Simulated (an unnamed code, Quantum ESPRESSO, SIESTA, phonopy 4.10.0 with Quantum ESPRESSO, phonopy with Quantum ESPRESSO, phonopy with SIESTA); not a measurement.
# KCaF3 (Pm-3m): converging finite-displacement phonons

Wanted: convergence of finite-displacement phonons of KCaF3 (Pm-3m).

Method: DFT LDA, plane waves, GBRV ultrasoft pseudopotentials (first level), in Quantum ESPRESSO 7.5.

## Step 1: The starting structure

The structure is cubic, space group Pm-3m (No. 221). Conventional cell: a = 4.482 Å, b = 4.482 Å, c = 4.482 Å, α = 90.00°, β = 90.00°, γ = 90.00°. Nearest to K lie 12 F at 3.17 Å. Nearest to Ca lie 6 F at 2.24 Å. F has 2 Ca at 2.24 Å and 4 K at 3.17 Å nearest. Farther neighbours and most contacts between anions are not listed.

## Step 2: A probe with smearing

A cheap run with smearing and empty bands tells whether the crystal has a gap, which sets the smearing width and the k meshes later on.

This step: DFT LDA, scalar-relativistic, plane waves, PAW; PAW set soft_1 (unnamed code).

input.yaml reads:

```yaml
crystal:
  lattice:
    - [4.481726, 0.0, 0.0]
    - [0.0, 4.481726, 0.0]
    - [0.0, 0.0, 4.481726]
  atoms:
    - { symbol: K, position: [0.5, 0.5, 0.5] }
    - { symbol: Ca, position: [0.0, 0.0, 0.0] }
    - { symbol: F, position: [0.0, 0.5, 0.0] }
    - { symbol: F, position: [0.0, 0.0, 0.5] }
    - { symbol: F, position: [0.5, 0.0, 0.0] }
kpoints:
  mp_grid: { grid: [4, 4, 4] }
hamiltonian:
  xc: lda
  pseudopotentials: { kind: paw, paw: { folder: soft_1 }, xc_functional: pbe }
scf:
  occupations: { method: gaussian, width: 0.1 }
output:
  forces: true
  stress: true
  eigenvalues: true
```

Run with:

```bash
dft run input.yaml --threads 2 --pin off --max-ram 5120MiB --backend cpu --events-out ev --progress --plain --runs-dir out
```

Numbers of over 12 decimals in the logs are rounded to 6 here.

What it wrote:

```text
Engine: dft, x86_64-unknown-linux-gnu
Pseudopotentials: kind: paw
Pseudopotential: K, paw, valence charge 9, recommended cutoff 420 eV (normal), soft_1/K.paw
Pseudopotential: Ca, paw, valence charge 10, recommended cutoff 420 eV (normal), soft_1/Ca.paw
Pseudopotential: F, paw, valence charge 7, recommended cutoff 420 eV (normal), soft_1/F.paw
Functional definition: SPW92
  exchange = slater_x
  correlation = pw_c
Crystal: 5 atoms, lattice volume = 90.019 Å³
Basis set: ecut = 420 eV, 1791 PW (Γ)
Bands: 25, of which v1, the nominal top of the filled ones, is band 20 counted from 1 (19 counted from 0)
Symmetry: 48 space group operations
Space group: Pm-3m (ITA 221), of the structure as read, at distance tolerance 4.5e-5 Å
k-points: 10 of 64
Non-local potential: K, projectors of the file, l = 0: 3, l = 1: 2, l = 2: 2
Non-local potential: Ca, projectors of the file, l = 0: 3, l = 1: 2, l = 2: 2
[...]
Σ components = -5658.967253   (vs F -5658.967253, Δ=0.00e0)
--- Forces (eV/Å), atoms counted from 1 ---
  atom   1  K      0.00000000     0.00000000     0.00000000
  atom   2  Ca    -0.00000000     0.00000000     0.00000000
  atom   3  F      0.00000000    -0.00000000     0.00000000
  atom   4  F      0.00000000     0.00000000    -0.00000000
  atom   5  F      0.00000000    -0.00000000    -0.00000000
  max |Σ_I F_I| component: 4.42e-29 eV/Å
--- Stress (GPa, compression-positive) ---
       -5.333500       0.000000       0.000000
        0.000000      -5.333500      -0.000000
        0.000000      -0.000000      -5.333500
  P = ⅓ Tr σ = -5.3335 GPa (-53.335 kbar)
--- Band table (eV; the first three rows and the last of 10) ---
  k-point 0: bands = [... 16 lower, 0.3452, 0.5537, 0.5537, 0.5537, 6.5391, 9.4311, 9.4312, 9.4312]
  k-point 1: bands = [... 16 lower, 0.2476, 0.2798, 0.5124, 0.5124, 7.2935, 9.5977, 9.7885, 9.7885]
  k-point 2: bands = [... 16 lower, 0.0991, 0.2162, 0.4845, 0.4845, 8.6379, 9.2352, 9.8032, 10.2302]
  k-point 9: bands = [... 16 lower, -0.5627, 0.7332, 0.7332, 0.7332, 10.2345, 10.2345, 10.2345, 10.5860]
[key lines of the parts left out:]
SCF converged after 9 iterations
Free energy (F): -5658.967253 eV
Fermi energy:    3.637161 eV
```

The job ended after 1.2 s (2 threads of Intel Xeon at 2.70GHz, shared host; peak memory 0.33 GiB; 2 s of CPU time).

Worked out from the results:

```
pressure          : -5.333 GPa
gap on the k-mesh : 5.806 eV
volume per atom   : 18.00 Å³
```

A gap of 5.8 eV opens on this mesh, so the crystal is taken as an insulator; the start stands at -5.3 GPa.

## Step 3: The level's own cell, Quantum ESPRESSO LDA

A level has its own equilibrium cell, which is sought here; levels that aren't relaxed below take the first one's cell. Plane waves with GBRV ultrasoft potentials: the basis doesn't move with the atoms and converges with the cutoff.

This step: DFT LDA, plane waves, GBRV ultrasoft pseudopotentials (Quantum ESPRESSO 7.5).

relax.py reads:

```python
import os
import numpy as np
from ase.io import read, write
from ase.calculators.espresso import Espresso, EspressoProfile
from ase.constraints import FixSymmetry
from ase.optimize import BFGS
from ase.filters import FrechetCellFilter

def calculator(label):
    return Espresso(profile=EspressoProfile(command='mpirun -n 2 pw.x -nk 2', pseudo_dir=os.path.abspath('pseudo')), directory=label,
                    pseudopotentials={'K': 'K.upf', 'Ca': 'Ca.upf', 'F': 'F.upf'}, kpts=(4, 4, 4),
                    input_data=dict(ecutwfc=61.0, ecutrho=366.0, occupations='smearing', smearing='gaussian', degauss=0.002, conv_thr=1e-10,
                                    mixing_beta=0.7, electron_maxstep=200, tprnfor=True, tstress=True))

atoms = read('POSCAR')
atoms.set_constraint(FixSymmetry(atoms, symprec=1e-3))
atoms.calc = calculator('relax')
opt = BFGS(FrechetCellFilter(atoms), trajectory='relax.traj')
if not opt.run(fmax=0.002, steps=80):
    raise RuntimeError('relaxation not converged')
print('cell', atoms.cell.cellpar().round(4), 'volume per atom', round(atoms.get_volume() / len(atoms), 4))
```

POSCAR reads:

```
K  Ca F 
 1.0000000000000000
     4.4817260000000001    0.0000000000000000    0.0000000000000000
     0.0000000000000000    4.4817260000000001    0.0000000000000000
     0.0000000000000000    0.0000000000000000    4.4817260000000001
 K   Ca  F  
   1   1   3
Direct
  0.5000000000000000  0.5000000000000000  0.5000000000000000
  0.0000000000000000  0.0000000000000000  0.0000000000000000
  0.0000000000000000  0.5000000000000000  0.0000000000000000
  0.0000000000000000  0.0000000000000000  0.5000000000000000
  0.5000000000000000  0.0000000000000000  0.0000000000000000
```

Run with:

```bash
python relax.py
```

What it wrote:

```text
[clock times left out]
Step          Energy          fmax
BFGS:    0    -3786.873413        0.604202
BFGS:    1    -3786.888533        0.579834
BFGS:    2    -3787.040344        0.095141
BFGS:    3    -3787.044327        0.013855
BFGS:    4    -3787.044309        0.000326
cell [ 4.3198  4.3198  4.3198 90.     90.     90.    ] volume per atom 16.1218
```

The steps of the relaxation:

| step | energy less that of the first step (eV) | volume (Å³) |
| --- | --- | --- |
| 1 | 0.0000 | 90.02 |
| 2 | -0.0151 | 89.55 |
| 3 | -0.1669 | 79.43 |
| 4 | -0.1709 | 80.78 |
| 5 | -0.1709 | 80.61 |

| conventional cell, symmetrised | before | after | change |
| --- | --- | --- | --- |
| a (Å) | 4.482 | 4.320 | -3.6 % |
| b (Å) | 4.482 | 4.320 | -3.6 % |
| c (Å) | 4.482 | 4.320 | -3.6 % |
| volume (Å³/atom) | 18.00 | 16.12 | -10.5 % |

Final coordinates:

```
K Ca F
1.0
     4.31978    0.00000    0.00000
     0.00000    4.31978    0.00000
     0.00000    0.00000    4.31978
K Ca F
1 1 3
Direct
  0.50000 0.50000 0.50000
  0.00000 0.00000 0.00000
  0.00000 0.50000 0.00000
  0.00000 0.00000 0.50000
  0.50000 0.00000 0.00000
```

Numbers from this step:

| Item | Value |
| --- | --- |
| volume per atom | 16.12 Å³ |

The cutoff is raised for this step, since the stress converges more slowly than the forces and a low one would shrink the cell.

## Step 4: Forces on displaced atoms, Quantum ESPRESSO LDA (own cell)

At the zone centre all cells move alike, so single atoms of the unit cell are moved, by 0.02 Å along the few directions that symmetry leaves unlike. A plane-wave run of another program serves as the yardstick of the series.

forces.py reads:

```python
import os
import numpy as np
from ase.io import read, write
from ase.calculators.espresso import Espresso, EspressoProfile
from glob import glob

def calculator(label):
    return Espresso(profile=EspressoProfile(command='mpirun -n 2 pw.x -nk 2', pseudo_dir=os.path.abspath('pseudo')), directory=label,
                    pseudopotentials={'K': 'K.upf', 'Ca': 'Ca.upf', 'F': 'F.upf'}, kpts=(4, 4, 4),
                    input_data=dict(ecutwfc=45.0, ecutrho=270.0, occupations='smearing', smearing='gaussian', degauss=0.002, conv_thr=1e-10,
                                    mixing_beta=0.7, electron_maxstep=200, tprnfor=True, tstress=False))

forces = []
for name in sorted(glob('POSCAR-*')):
    atoms = read(name, format='vasp')
    atoms.calc = calculator(name.replace('POSCAR', 'disp'))
    forces.append(atoms.get_forces())
    print(name, 'energy', round(atoms.get_potential_energy(), 6), 'eV  largest force', round(float(abs(forces[-1]).max()), 5), 'eV/A', flush=True)
np.save('forces.npy', np.array(forces))
```

POSCAR reads:

```
K  Ca F 
 1.0000000000000000
     4.3197753999999975    0.0000000000000000    0.0000000000000000
     0.0000000000000000    4.3197753999999975    0.0000000000000000
     0.0000000000000000    0.0000000000000000    4.3197753999999975
 K   Ca  F  
   1   1   3
Direct
  0.5000000000000000  0.5000000000000000  0.5000000000000000
  0.0000000000000000  0.0000000000000000  0.0000000000000000
  0.0000000000000000  0.5000000000000000  0.0000000000000000
  0.0000000000000000  0.0000000000000000  0.5000000000000000
  0.5000000000000000  0.0000000000000000  0.0000000000000000
```

displace.py reads:

```python
import phonopy
from phonopy.interface.calculator import read_crystal_structure, write_supercells_with_displacements

cell, info = read_crystal_structure('POSCAR', interface_mode='vasp')
ph = phonopy.Phonopy(cell, supercell_matrix=[1, 1, 1], primitive_matrix='P')
ph.generate_displacements(distance=0.02)
write_supercells_with_displacements('vasp', ph.supercell, ph.supercells_with_displacements)
ph.save('phonopy_disp.yaml')
print(len(ph.supercells_with_displacements), 'displaced supercells of', len(ph.supercell), 'atoms')
```

Run with:

```bash
python displace.py
python forces.py
```

What it wrote:

```text
POSCAR-001 energy -3787.033735 eV  largest force 0.02006 eV/A
POSCAR-002 energy -3787.031581 eV  largest force 0.22093 eV/A
POSCAR-003 energy -3787.032578 eV  largest force 0.164 eV/A
```

Hardware: 2 MPI ranks.

The largest force components lie between 0.020 and 0.22 eV/Å. The forces are taken at 45 Ry, well under the cutoff of the relaxation, so they carry a larger basis error.

## Step 5: From forces to phonons, Quantum ESPRESSO LDA (own cell)

Forces over shifts give the constants, symmetry fills in the rest, and the drift of the forces is removed so that the acoustic modes vanish at Γ.

phonons.py reads:

```python
import numpy as np
import phonopy

ph = phonopy.load('phonopy_disp.yaml', produce_fc=False, is_nac=False)
f = np.load('forces.npy')
ph.forces = f - f.mean(axis=1, keepdims=True)
ph.produce_force_constants()
ph.symmetrize_force_constants()
ph.run_qpoints([[0, 0, 0]])
print('THz', np.round(ph.qpoints.frequencies[0], 3))
ph.set_irreps([0, 0, 0], degeneracy_tolerance=0.05)
ph.show_irreps()
```

Run with:

```bash
python phonons.py
```

What it wrote:

```text
THz [-1.942 -1.942 -1.942 -0.504 -0.504 -0.504 -0.     0.     0.     5.213
  5.213  5.213 14.221 14.221 14.221]

-------------------------------
  Irreducible representations
-------------------------------
q-point: [0. 0. 0.]
Point group: m-3m
Point group at q-point: m-3m

Original rotation matrices:

     1         2         3         4         5         6
 --------  --------  --------  --------  --------  --------
  1  0  0  -1  0  0   0 -1  0   0  1  0  -1  0  0   1  0  0
  0  1  0   0 -1  0   1  0  0  -1  0  0   0 -1  0   0  1  0
  0  0  1   0  0 -1   0  0  1   0  0 -1   0  0  1   0  0 -1

     7         8         9        10        11        12
 --------  --------  --------  --------  --------  --------
  0  1  0   0 -1  0   1  0  0  -1  0  0   0 -1  0   0  1  0
 -1  0  0   1  0  0   0 -1  0   0  1  0  -1  0  0   1  0  0
  0  0  1   0  0 -1   0  0 -1   0  0  1   0  0 -1   0  0  1

    13        14        15        16        17        18
 --------  --------  --------  --------  --------  --------
 -1  0  0   1  0  0   0  1  0   0 -1  0   0  0  1   0  0 -1
  0  1  0   0 -1  0   1  0  0  -1  0  0   1  0  0  -1  0  0
  0  0 -1   0  0  1   0  0 -1   0  0  1   0  1  0   0 -1  0

    19        20        21        22        23        24
 --------  --------  --------  --------  --------  --------
  0  0  1   0  0 -1   0  0  1   0  0 -1   0  0  1   0  0 -1
  0 -1  0   0  1  0  -1  0  0   1  0  0   0  1  0   0 -1  0
  1  0  0  -1  0  0   0 -1  0   0  1  0  -1  0  0   1  0  0

    25        26        27        28        29        30
 --------  --------  --------  --------  --------  --------
  0  0 -1   0  0  1   0  0 -1   0  0  1   0  0 -1   0  0  1
  1  0  0  -1  0  0   0 -1  0   0  1  0  -1  0  0   1  0  0
  0 -1  0   0  1  0  -1  0  0   1  0  0   0  1  0   0 -1  0

    31        32        33        34        35        36
 --------  --------  --------  --------  --------  --------
  0  0 -1   0  0  1   0  1  0   0 -1  0   1  0  0  -1  0  0
[...]
37        38        39        40        41        42
 --------  --------  --------  --------  --------  --------
[...]
43        44        45        46        47        48
 --------  --------  --------  --------  --------  --------
[...]
Transformation matrix:

 1.000  0.000  0.000
 0.000  1.000  0.000
 0.000  0.000  1.000

Rotation matrices after transformation matrix:

     E         i        C4        S4       C4^2       sgh
 --------  --------  --------  --------  --------  --------
[...]
C4        S4       C4^2       sgh       C2        sgd
 --------  --------  --------  --------  --------  --------
[...]
C4^2       sgh       C2        sgd       C3        S6
 --------  --------  --------  --------  --------  --------
[...]
C2        sgd       C3        S6        C4        S4
 --------  --------  --------  --------  --------  --------
[...]
C3        S6        C2        sgd       C3        S6
 --------  --------  --------  --------  --------  --------
[...]
C4        S4        C3        S6        C4        S4
 --------  --------  --------  --------  --------  --------
[...]
0  1  0   0 -1  0   0  0  1   0  0 -1   0  0  1   0  0 -1
  1  0  0  -1  0  0   1  0  0  -1  0  0   0 -1  0   0  1  0

    C3        S6        C2        sgd       C3        S6
 --------  --------  --------  --------  --------  --------
  0 -1  0   0  1  0  -1  0  0   1  0  0   0 -1  0   0  1  0
  0  0  1   0  0 -1   0  0  1   0  0 -1   0  0 -1   0  0  1
 -1  0  0   1  0  0   0  1  0   0 -1  0   1  0  0  -1  0  0

    C2        sgd       C3        S6        C4        S4
 --------  --------  --------  --------  --------  --------
 -1  0  0   1  0  0   0  1  0   0 -1  0   1  0  0  -1  0  0
  0  0 -1   0  0  1   0  0 -1   0  0  1   0  0 -1   0  0  1
  0 -1  0   0  1  0  -1  0  0   1  0  0   0  1  0   0 -1  0

Character table:

  1 (  -1.942): T1u
    ( 3,   0.0) ( 3, 180.0) ( 1,   0.0) ( 1, 180.0) ( 1, 180.0) ( 1,   0.0)
    ( 1,   0.0) ( 1, 180.0) ( 1, 180.0) ( 1,   0.0) ( 1, 180.0) ( 1,   0.0)
    ( 1, 180.0) ( 1,   0.0) ( 1, 180.0) ( 1,   0.0) ( 0,   0.0) ( 0,   0.0)
    ( 1, 180.0) ( 1,   0.0) ( 0,   0.0) ( 0,   0.0) ( 1,   0.0) ( 1, 180.0)
    ( 0,   0.0) ( 0,   0.0) ( 1, 180.0) ( 1,   0.0) ( 0,   0.0) ( 0,   0.0)
    ( 1,   0.0) ( 1, 180.0) ( 0,   0.0) ( 0,   0.0) ( 1,   0.0) ( 1, 180.0)
    ( 0,   0.0) ( 0,   0.0) ( 1, 180.0) ( 1,   0.0) ( 0,   0.0) ( 0,   0.0)
    ( 1, 180.0) ( 1,   0.0) ( 0,   0.0) ( 0,   0.0) ( 1,   0.0) ( 1, 180.0)

  4 (  -0.504): T2u
    ( 3,   0.0) ( 3, 180.0) ( 1, 180.0) ( 1,   0.0) ( 1, 180.0) ( 1,   0.0)
    ( 1, 180.0) ( 1,   0.0) ( 1, 180.0) ( 1,   0.0) ( 1,   0.0) ( 1, 180.0)
    ( 1, 180.0) ( 1,   0.0) ( 1,   0.0) ( 1, 180.0) ( 0,   0.0) ( 0,   0.0)
    ( 1,   0.0) ( 1, 180.0) ( 0,   0.0) ( 0,   0.0) ( 1, 180.0) ( 1,   0.0)
    ( 0,   0.0) ( 0,   0.0) ( 1,   0.0) ( 1, 180.0) ( 0,   0.0) ( 0,   0.0)
    ( 1, 180.0) ( 1,   0.0) ( 0,   0.0) ( 0,   0.0) ( 1, 180.0) ( 1,   0.0)
    ( 0,   0.0) ( 0,   0.0) ( 1,   0.0) ( 1, 180.0) ( 0,   0.0) ( 0,   0.0)
    ( 1,   0.0) ( 1, 180.0) ( 0,   0.0) ( 0,   0.0) ( 1, 180.0) ( 1,   0.0)

  7 (  -0.000): T1u
[...]
10 (   5.213): T1u
[...]
13 (  14.221): T1u
    ( 3,   0.0) ( 3, 180.0) ( 1,   0.0) ( 1, 180.0) ( 1, 180.0) ( 1,   0.0)
    ( 1,   0.0) ( 1, 180.0) ( 1, 180.0) ( 1,   0.0) ( 1, 180.0) ( 1,   0.0)
    ( 1, 180.0) ( 1,   0.0) ( 1, 180.0) ( 1,   0.0) ( 0,   0.0) ( 0,   0.0)
    ( 1, 180.0) ( 1,   0.0) ( 0,   0.0) ( 0,   0.0) ( 1,   0.0) ( 1, 180.0)
    ( 0,   0.0) ( 0,   0.0) ( 1, 180.0) ( 1,   0.0) ( 0,   0.0) ( 0,   0.0)
    ( 1,   0.0) ( 1, 180.0) ( 0,   0.0) ( 0,   0.0) ( 1,   0.0) ( 1, 180.0)
    ( 0,   0.0) ( 0,   0.0) ( 1, 180.0) ( 1,   0.0) ( 0,   0.0) ( 0,   0.0)
    ( 1, 180.0) ( 1,   0.0) ( 0,   0.0) ( 0,   0.0) ( 1,   0.0) ( 1, 180.0)
```

Numbers from this step:

```yaml
highest_optical_zone_centre_mode_no_lo_to_term: 474.4 cm⁻¹
lowest_optical_zone_centre_mode: -64.78 cm⁻¹
```

No LO-TO term; unit eigenvectors of the mass-weighted matrix. The modes at Γ (shares of kinetic energy by element, %) (negative means imaginary):

| mode | frequency (cm⁻¹) | symmetry | K % | Ca % | F % |
| --- | --- | --- | --- | --- | --- |
| 1 | -64.8 | T1u | 58 | 1 | 41 |
| 2 | -64.8 | T1u | 58 | 1 | 41 |
| 3 | -64.8 | T1u | 58 | 1 | 41 |
| 4 | -16.8 | T2u | 0 | 0 | 100 |
| 5 | -16.8 | T2u | 0 | 0 | 100 |
| 6 | -16.8 | T2u | 0 | 0 | 100 |
| 7 | 0.0 | T1u | 29 | 29 | 42 |
| 8 | 0.0 | T1u | 29 | 29 | 42 |
| 9 | 0.0 | T1u | 29 | 29 | 42 |
| 10 | 173.9 | T1u | 13 | 42 | 45 |
| 11 | 173.9 | T1u | 13 | 42 | 45 |
| 12 | 173.9 | T1u | 13 | 42 | 45 |
| 13 | 474.4 | T1u | 0 | 28 | 72 |
| 14 | 474.4 | T1u | 0 | 28 | 72 |
| 15 | 474.4 | T1u | 0 | 28 | 72 |

Displacements in mode 1 (-64.8 cm⁻¹), the largest set to 1:
```
K1   0.47  0.36  1.00
Ca2 -0.04 -0.03 -0.09
F3  -0.40 -0.06 -0.85
F4  -0.40 -0.31 -0.17
F5  -0.08 -0.31 -0.85
```

Displacements in mode 11 (173.9 cm⁻¹), the largest set to 1:
```
K1   0.03 -0.22 -0.56
Ca2 -0.05  0.39  1.00
F3   0.04  0.32 -0.88
F4   0.04 -0.34  0.81
F5  -0.04 -0.34 -0.88
```

The lowest optical mode at Γ is imaginary, 65i cm⁻¹.

## Step 6: Displaced cells, shift 0.02 Å

A small shift can drown in the noise of the forces and a large one picks up anharmonic terms, so the shift is scanned. Strictly confined atomic orbitals (DZP) keep the basis small; forces then carry an error of the basis and a ripple from the real-space grid.

This step: DFT LDA, numerical atomic orbitals (DZP), PseudoDojo norm-conserving pseudopotentials converted to PSML (SIESTA 5.4.2).

forces.py reads:

```python
import os
import numpy as np
from ase.io import read, write
from ase.units import Rydberg
from ase.calculators.siesta import Siesta
from ase.calculators.siesta.parameters import Species
from glob import glob

def calculator(label):
    return Siesta(label='siesta', directory=label, command='mpirun -n 2 siesta < PREFIX.fdf > PREFIX.out', xc='PW92', basis_set='DZP',
                  energy_shift=0.02 * Rydberg, mesh_cutoff=800 * Rydberg, spin='non-polarized', pseudo_path=os.path.abspath('pseudo'), symlink_pseudos=True,
                  species=[Species(symbol=e, basis_set='DZP', pseudopotential=e + '.psml') for e in ['K', 'Ca', 'F']],
                  fdf_arguments={'kgrid.MonkhorstPack': ['6 0 0 0.0', '0 6 0 0.0', '0 0 6 0.0'], 'SCF.DM.Tolerance': 1e-6, 'MaxSCFIterations': 200, 'SCF.MustConverge': True,
                                 'ElectronicTemperature': '0.01 eV', 'SCF.Mixer.Weight': 0.2, 'SCF.Mixer.History': 8, 'Diag.ParallelOverK': True,
                                 'Grid.CellSampling': ['0.5 0.5 0.0', '0.5 0.0 0.5', '0.0 0.5 0.5']})

forces = []
for name in sorted(glob('POSCAR-*')):
    atoms = read(name, format='vasp')
    atoms.calc = calculator(name.replace('POSCAR', 'disp'))
    forces.append(atoms.get_forces())
    print(name, 'energy', round(atoms.get_potential_energy(), 6), 'eV  largest force', round(float(abs(forces[-1]).max()), 5), 'eV/A', flush=True)
np.save('forces.npy', np.array(forces))
```

POSCAR is that of step 4.

displace.py is that of step 4.

Run with:

```bash
python displace.py
python forces.py
```

What it wrote:

```text
POSCAR-001 energy -3875.232509 eV  largest force 0.03512 eV/A
POSCAR-002 energy -3875.229408 eV  largest force 0.34498 eV/A
POSCAR-003 energy -3875.230947 eV  largest force 0.25534 eV/A
```

The largest force components lie between 0.035 and 0.34 eV/Å.

(Continued in part 2 of 3.)

[Host names and launcher messages were left out of these logs when they were recorded.]

[Logs are printed without paths, hosts, clocks, repeated set-up lines and the standing remarks that a program may print on its own settings, such as how far it seeks lower states.]

[Hosts, paths, dates, database ids (printed as entryN), source tags and the programs' standing remarks are cut or masked in the printed files.]
